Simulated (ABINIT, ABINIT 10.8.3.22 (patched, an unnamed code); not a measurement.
# SiC (Moissanite): G0W0 on several meshes in ABINIT

Aim: the GW shift of SiC (Moissanite) against the k mesh.

Method: LDA and many-body steps on it, plane waves, in ABINIT 10.8.3.22 (patched build).

## Step 1: The structure

Symmetry: P6_3mc, No. 186, hexagonal system. Conventional cell: a = 3.076 Å, b = 3.076 Å, c = 5.048 Å, α = 90.00°, β = 90.00°, γ = 120.00°. Nearest to Si lie 4 C at 1.87 to 1.94 Å. C has 4 Si at 1.87 to 1.94 Å nearest. Farther neighbours are not listed.

The cell and positions come from the Crystallography Open Database and are kept as given unless a step says otherwise.

## Step 2: Empty states on the mesh, 3×3×2 mesh, 143 bands

This step: ABINIT 10.8.3.22 (patched build); DFT, LDA, plane waves, norm-conserving pseudopotentials.

The sums over transitions need many empty states on a uniform mesh; this step solves for them.

run.abi reads:

```
acell 3*1.0 Angstrom
rprim 
  3.075999999976 0.000000000005 0.000000000000
  -1.537999999993 2.663894142018 0.000000000000
  0.000000000000 0.000000000000 5.048000000000
ntypat 2
znucl 14 6
natom 4
typat 1 1 2 2
xred 
  0.333333333333 0.666666666667 0.000000000000
  0.666666666667 0.333333333333 0.500000000000
  0.333333333333 0.666666666667 0.385000000000
  0.666666666667 0.333333333333 0.885000000000
pp_dirpath "pseudos"
pseudos "Si.upf, C.upf"
ecut 37
ngkpt 3 3 2
nshiftk 1
shiftk 0 0 0
kptopt 1
chksymbreak 0
iscf -2
irdden 1
istwfk *1
nband 143
nbdbuf 12
tolwfr 1e-09
nstep 60
prtvol 0
indata_prefix "in"
outdata_prefix "out"
tmpdata_prefix "tmp"
```

Launch:

```bash
$ abinit run.abi > log
```

Numbers of over 12 decimals in the logs are rounded to 6 here.

What it wrote:

```text
.Version 10.8.3.22 of ABINIT. v10.8.2 released Aug 2026.

 Symmetries : space group P6_3 m c (#186); Bravais hP (primitive hexag.)
[... echo of the input left out ...]
== DATASET  1 ==================================================================
-   mpi_nproc: 1, omp_nthreads: -1 (-1 if OMP is not activated)

--- !DatasetInfo
iteration_state: {dtset: 1, }
dimensions: {natom: 4, nkpt: 6, mband: 143, nsppol: 1, nspinor: 1, nspden: 1, mpw: 3018, }
cutoff_energies: {ecut:  37.0, pawecutdg:  -1.0, }
[...]
3.90150    3.90150    3.92816    3.97612    3.97612    3.98830    3.99223    3.99223
   4.00476    4.00476    4.00821    4.01902    4.14424    4.15247    4.17501    4.17501
   4.27128    4.29790    4.29790    4.49344    4.49351    4.54784    4.62885
 prteigrs : prtvol=0 or 1, do not print more k-points.

== END DATASET(S) ==============================================================
================================================================================

 -outvars: echo values of variables after computation  --------
            nband         143
             nkpt           6
          spgroup         186
 [... the other variables as echoed above ...]

 Calculation completed.
```

Wall time 1.8 min (1 MPI rank of Arm Neoverse N1, shared host); peak memory 0.1 GiB.

Numbers from this step:

| Quantity | Value |
| --- | --- |
| gap | 2.222 eV |
| k of the valence top | 0, 0, 0 |
| k of the conduction bottom | 0.3333, 0.3333, 0 |
| least direct gap | 4.311 eV |
| k points computed | 6 |
| lowest point of the top converged band, above the valence top | 101.6631 eV |

On this mesh the gap is 2.222 eV.

The density comes from a self-consistent run that is not shown.

## Step 3: Screening, 3×3×2 mesh, 58 bands, screening to 141.5 eV

The RPA dielectric matrix is built and inverted for each q.

This step: RPA screening on LDA, plane waves, norm-conserving pseudopotentials.

Changes to run.abi since step 2:

```diff
@@ -22,10 +22,11 @@
 chksymbreak 0
-iscf -2
-irdden 1
 istwfk *1
-nband 143
-nbdbuf 12
-tolwfr 1e-09
-nstep 60
-prtvol 0
+occopt 1
+irdwfk 1
+optdriver 3
+nband 58
+ecuteps 5.2
+inclvkb 2
+awtr 1
+symchi 1
 indata_prefix "in"
```

Launch:

```bash
$ abinit run.abi > log
```

What it wrote:

```text
.Version 10.8.3.22 of ABINIT. v10.8.2 released Aug 2026.

 Symmetries : space group P6_3 m c (#186); Bravais hP (primitive hexag.)
[... echo of the input left out ...]
== DATASET  1 ==================================================================
-   mpi_nproc: 1, omp_nthreads: -1 (-1 if OMP is not activated)

--- !DatasetInfo
iteration_state: {dtset: 1, }
dimensions: {natom: 4, nkpt: 6, mband: 58, nsppol: 1, nspinor: 1, nspden: 1, mpw: 3018, }
cutoff_energies: {ecut:  37.0, pawecutdg:  -1.0, }
electrons: {nelect:   1.60000000E+01, charge:   0.00000000E+00, occopt:   1.00000000E+00, tsmear:   1.00000000E-02, }

 SCREENING: Calculation of the susceptibility and dielectric matrices

 Based on a program developped by R.W. Godby, V. Olevano, G. Onida, and L. Reining.
 Incorporated in ABINIT by V. Olevano, G.-M. Rignanese, and M. Torrent.
.Using double precision arithmetic ; gwpc =  8

[... cell and pseudopotentials left out ...]
--------------------------------------------------------------------------------

 ==== K-mesh for the wavefunctions ====
 Number of points in the irreducible wedge :     6
[... list of points left out ...]
 Together with 12 symmetry operations and time-reversal symmetry
 yields    18 points in the full Brillouin Zone.

 ==== Q-mesh for the screening function ====
 Number of points in the irreducible wedge :     6
[... list of points left out ...]
 Together with 12 symmetry operations and time-reversal symmetry
 yields    18 points in the full Brillouin Zone.

 setmesh: FFT mesh size selected  =    20x   20x   36
          total number of points  =        14400

 vcoul_init : cutoff-mode = AUXILIARY_FUNCTION
 q-points for optical limit:   1
     1)      0.000010    0.000020    0.000030

- screening: taking advantage of time-reversal symmetry
- Maximum band index for partially occupied states nbvw = 8
- Remaining bands to be divided among processors   nbcw = 50
- Number of bands treated by each node ~50

 Number of electrons calculated from density =   16.0000; Expected =   16.0000
 average of density, n =  0.057319
 r_s =    1.6089
 omega_plasma =   23.0944 [eV]

 calculating chi0 at frequencies [eV] :
  1    0.000000E+00    0.000000E+00
  2    0.000000E+00    2.309436E+01

--------------------------------------------------------------------------------
  q-point number  1        q = ( 0.000000, 0.000000, 0.000000) [r.l.u.]
--------------------------------------------------------------------------------
[... chi0 elements left out ...]
 For q-point:  0.000010 0.000020 0.000030
  dielectric constant =   8.8010
  dielectric constant without local fields =   9.6346

  Average fulfillment of the sum rule on Im[epsilon] for q-point    1 :     69.26  [%]
[... wings left out ...]
  q-point number  2        q = ( 0.333333, 0.000000, 0.000000) [r.l.u.]
--------------------------------------------------------------------------------
[... chi0 elements left out ...]
  Average fulfillment of the sum rule on Im[epsilon] for q-point    2 :     76.63  [%]

 [... 4 further q-points ...]
```

Elapsed: 16 s, on 1 MPI rank; peak memory 0.16 GiB.

Numbers from this step:

- ε∞ with local fields, on this mesh, along the program's q direction: 8.801
- the same without local fields: 9.635
- plasma frequency: 23.09 eV
- plane waves in the screening matrix: 147

Local fields lower ε∞ by 9 %. On a Γ-centred mesh this coarse the value itself is usually too large, while a short band sum pulls it down.

## Step 4: 3×3×2

The self-energy is evaluated for the states that the input lists, and the levels follow from it, in one-shot runs by the linearised quasiparticle equation.

This step: G0W0 on LDA, plane waves, norm-conserving pseudopotentials.

Changes to run.abi since step 3:

```diff
@@ -25,8 +25,19 @@
 irdwfk 1
-optdriver 3
+optdriver 4
 nband 58
+gwcalctyp 0
+ecutsigx 37
+symsigma 1
+nkptgw 3
+kptgw 
+  0.0000000000 0.0000000000 0.0000000000
+  0.3333333333 0.3333333333 0.0000000000
+  0.3333333333 0.0000000000 0.0000000000
+bdgw 
+  6 10
+  7 10
+  7 10
 ecuteps 5.2
-inclvkb 2
-awtr 1
-symchi 1
+irdscr 1
+ppmodel 1
 indata_prefix "in"
```

Launch:

```bash
$ abinit run.abi > log
```

What it wrote:

```text
.Version 10.8.3.22 of ABINIT. v10.8.2 released Aug 2026.

 Symmetries : space group P6_3 m c (#186); Bravais hP (primitive hexag.)
[... echo of the input left out ...]
== DATASET  1 ==================================================================
-   mpi_nproc: 1, omp_nthreads: -1 (-1 if OMP is not activated)

--- !DatasetInfo
iteration_state: {dtset: 1, }
dimensions: {natom: 4, nkpt: 6, mband: 58, nsppol: 1, nspinor: 1, nspden: 1, mpw: 3018, }
cutoff_energies: {ecut:  37.0, pawecutdg:  -1.0, }
electrons: {nelect:   1.60000000E+01, charge:   0.00000000E+00, occopt:   1.00000000E+00, tsmear:   1.00000000E-02, }

 SIGMA: Calculation of the GW corrections

 Based on a program developped by R.W. Godby, V. Olevano, G. Onida, and L. Reining.
 Incorporated in ABINIT by V. Olevano, G.-M. Rignanese, and M. Torrent.
.Using double precision arithmetic ; gwpc =  8

[... cell and pseudopotentials left out ...]
--------------------------------------------------------------------------------

 ==== K-mesh for the wavefunctions ====
 Number of points in the irreducible wedge :     6
[... list of points left out ...]
 Together with 12 symmetry operations and time-reversal symmetry
 yields    18 points in the full Brillouin Zone.

 ==== Q-mesh for screening function ====
 Number of points in the irreducible wedge :     6
[... list of points left out ...]
 Together with 12 symmetry operations and time-reversal symmetry
 yields    18 points in the full Brillouin Zone.

 vcoul_init : cutoff-mode = AUXILIARY_FUNCTION
 q-points for optical limit:   1
     1)      0.000010    0.000020    0.000030
 setmesh: FFT mesh size selected  =    27x   27x   54
          total number of points  =        39366

 Number of electrons calculated from density =   16.0000; Expected =   16.0000
 average of density, n =  0.057319
 r_s =    1.6089
 omega_plasma =   23.0944 [eV]

 === KS Band Gaps ===
  >>>> For spin  1
   Minimum direct gap =   4.3111 [eV], located at k-point      :   0.3333  0.0000  0.0000
   Fundamental gap    =   2.2220 [eV], Top of valence bands at :   0.0000  0.0000  0.0000
                                       Bottom of conduction at :   0.3333  0.3333  0.0000
 SIGMA fundamental parameters:
 PLASMON POLE MODEL  1
 number of plane-waves for SigmaX                 2997
 number of plane-waves for SigmaC and W            147
 number of plane-waves for wavefunctions          2997
 number of bands                                    58
 number of independent spin polarizations            1
 number of spinorial components                      1
 number of k-points in IBZ                           6
 number of q-points in IBZ                           6
 number of symmetry operations                      12
 number of k-points in BZ                           18
 number of q-points in BZ                           18
 number of frequencies for dSigma/dE                 9
 frequency step for dSigma/dE [eV]                0.25
 number of omega for Sigma on real axis              0
 max omega for Sigma on real axis  [eV]           0.00
 zcut for avoiding poles [eV]                     0.10

 EPSILON^-1 parameters (SCR file):
 dimension of the eps^-1 matrix on file            147
 dimension of the eps^-1 matrix used               147
 number of plane-waves for wavefunctions          2997
 number of bands                                    58
 number of q-points in IBZ                           6
 number of frequencies                               2
 number of real frequencies                          1
 number of imag frequencies                          1

 matrix elements of self-energy operator (all in [eV])

 Perturbative Calculation

--- !SelfEnergy_ee
iteration_state: {dtset: 1, }
kpoint     : [   0.000,    0.000,    0.000, ]
spin       : 1
KS_gap     :    4.582
QP_gap     :    5.355
Delta_QP_KS:    0.772
data: !SigmaeeData |
     Band     E0 <VxcDFT>   SigX SigC(E0)      Z dSigC/dE  Sig(E)    E-E0       E
        6   7.133 -14.990 -17.767   2.770   0.797  -0.255 -14.995  -0.006   7.127
        7   7.133 -14.990 -17.767   2.770   0.797  -0.255 -14.995  -0.006   7.127
        8   7.406 -14.790 -16.951   2.291   0.800  -0.251 -14.687   0.103   7.509
        9  11.988 -12.231  -6.614  -4.531   0.808  -0.238 -11.355   0.876  12.864
       10  13.440 -12.726  -6.990  -4.715   0.799  -0.251 -11.909   0.817  14.256

--- !SelfEnergy_ee
iteration_state: {dtset: 1, }
kpoint     : [   0.333,    0.333,    0.000, ]
spin       : 1
KS_gap     :    6.273
QP_gap     :    7.288
Delta_QP_KS:    1.014
data: !SigmaeeData |
     Band     E0 <VxcDFT>   SigX SigC(E0)      Z dSigC/dE  Sig(E)    E-E0       E
        7   3.355 -12.968 -16.502   3.129   0.789  -0.268 -13.287  -0.320   3.035
[...]
--- !SelfEnergy_ee
iteration_state: {dtset: 1, }
kpoint     : [   0.333,    0.000,    0.000, ]
spin       : 1
KS_gap     :    4.311
QP_gap     :    5.236
Delta_QP_KS:    0.925
data: !SigmaeeData |
     Band     E0 <VxcDFT>   SigX SigC(E0)      Z dSigC/dE  Sig(E)    E-E0       E
[...]
8   6.203 -14.579 -17.688   2.927   0.795  -0.258 -14.724  -0.145   6.057
        9  10.514 -10.835  -5.676  -4.209   0.821  -0.217 -10.055   0.780  11.294
       10  12.172 -11.492  -6.132  -4.258   0.815  -0.227 -10.594   0.898  13.070

== END DATASET(S) ==============================================================
================================================================================

 -outvars: echo values of variables after computation  --------
           etotal      0.0000000000E+00
            nband          58
             nkpt           6
          spgroup         186
 [... the other variables as echoed above ...]

 Calculation completed.
```

The job ended after 15 s (1 MPI rank; peak memory 0.16 GiB).

Numbers from this step:

- G0W0 gap on the points computed: 2.814 eV
- starting gap on the mesh: 2.222 eV
- k of the valence top: 0, 0, 0
- k of the conduction bottom: 0.3333, 0.3333, 0
- Z at the valence top: 0.8
- Z at the conduction bottom: 0.829
- least direct G0W0 gap on the computed points: 5.237 eV

The gap on the mesh goes from 2.22 eV to 2.81 eV, a correction of +0.59 eV.

## Step 5: Empty states on the mesh, 6×6×4 mesh, 62 bands

This step: DFT, LDA, plane waves, norm-conserving pseudopotentials.

Changes to run.abi since step 4:

```diff
@@ -17,3 +17,3 @@
 ecut 37
-ngkpt 3 3 2
+ngkpt 6 6 4
 nshiftk 1
@@ -22,22 +22,10 @@
 chksymbreak 0
+iscf -2
+irdden 1
 istwfk *1
-occopt 1
-irdwfk 1
-optdriver 4
-nband 58
-gwcalctyp 0
-ecutsigx 37
-symsigma 1
-nkptgw 3
-kptgw 
-  0.0000000000 0.0000000000 0.0000000000
-  0.3333333333 0.3333333333 0.0000000000
-  0.3333333333 0.0000000000 0.0000000000
-bdgw 
-  6 10
-  7 10
-  7 10
-ecuteps 5.2
-irdscr 1
-ppmodel 1
+nband 62
+nbdbuf 4
+tolwfr 1e-09
+nstep 60
+prtvol 0
 indata_prefix "in"
```

Launch:

```bash
$ abinit run.abi > log
```

What it wrote:

```text
.Version 10.8.3.22 of ABINIT. v10.8.2 released Aug 2026.

 Symmetries : space group P6_3 m c (#186); Bravais hP (primitive hexag.)
[... echo of the input left out ...]
== DATASET  1 ==================================================================
-   mpi_nproc: 1, omp_nthreads: -1 (-1 if OMP is not activated)

--- !DatasetInfo
iteration_state: {dtset: 1, }
dimensions: {natom: 4, nkpt: 21, mband: 62, nsppol: 1, nspinor: 1, nspden: 1, mpw: 3018, }
cutoff_energies: {ecut:  37.0, pawecutdg:  -1.0, }
[...]
1.63792    1.66116    1.81660    1.81660    1.89183    1.89183    2.02275    2.07001
   2.07001    2.10979    2.13670    2.24607    2.24607    2.25293    2.25293    2.28659
   2.30441    2.30441    2.39945    2.40165    2.43101    2.43103
 prteigrs : prtvol=0 or 1, do not print more k-points.

== END DATASET(S) ==============================================================
================================================================================

 -outvars: echo values of variables after computation  --------
            nband          62
             nkpt          21
          spgroup         186
 [... the other variables as echoed above ...]

 Calculation completed.
```

The job ended after 2 min (1 MPI rank; peak memory 0.11 GiB).

This step gave:

```yaml
gap: 2.222 eV
k_of_the_valence_top: 0, 0, 0
k_of_the_conduction_bottom: 0.3333, 0.3333, 0
least_direct_gap: 3.994 eV
k_points_computed: 21
lowest_point_of_the_top_converged_band_above_the_valence_top: 51.0747 eV
```

On this mesh the gap is 2.222 eV.

(Part 1 of 2 ends here.)

[Paths, hosts, dates, memory and timing lines, banners, echoed tables and standing remarks are left out of the program output.]

[Logs are printed without paths, hosts, clocks, repeated set-up lines and the standing remarks that a program may print on its own settings, such as how far it seeks lower states.]

[Runs of the session that timed out or met a known fault of the program may be left out.]

[Hosts, paths, dates, database ids (printed as entryN), source tags and the programs' standing remarks are cut or masked in the printed files.]

[G0W0 gaps are taken among the corrected bands and points alone; a level outside them can change the order at an edge.]

[Where the unnamed code stands beside ABINIT at settings called matched, ABINIT's density can come from a denser mesh and the files from another edition; pairs whose starting gaps differed by over 0.03 eV were left out, so agreement reads better than it is.]
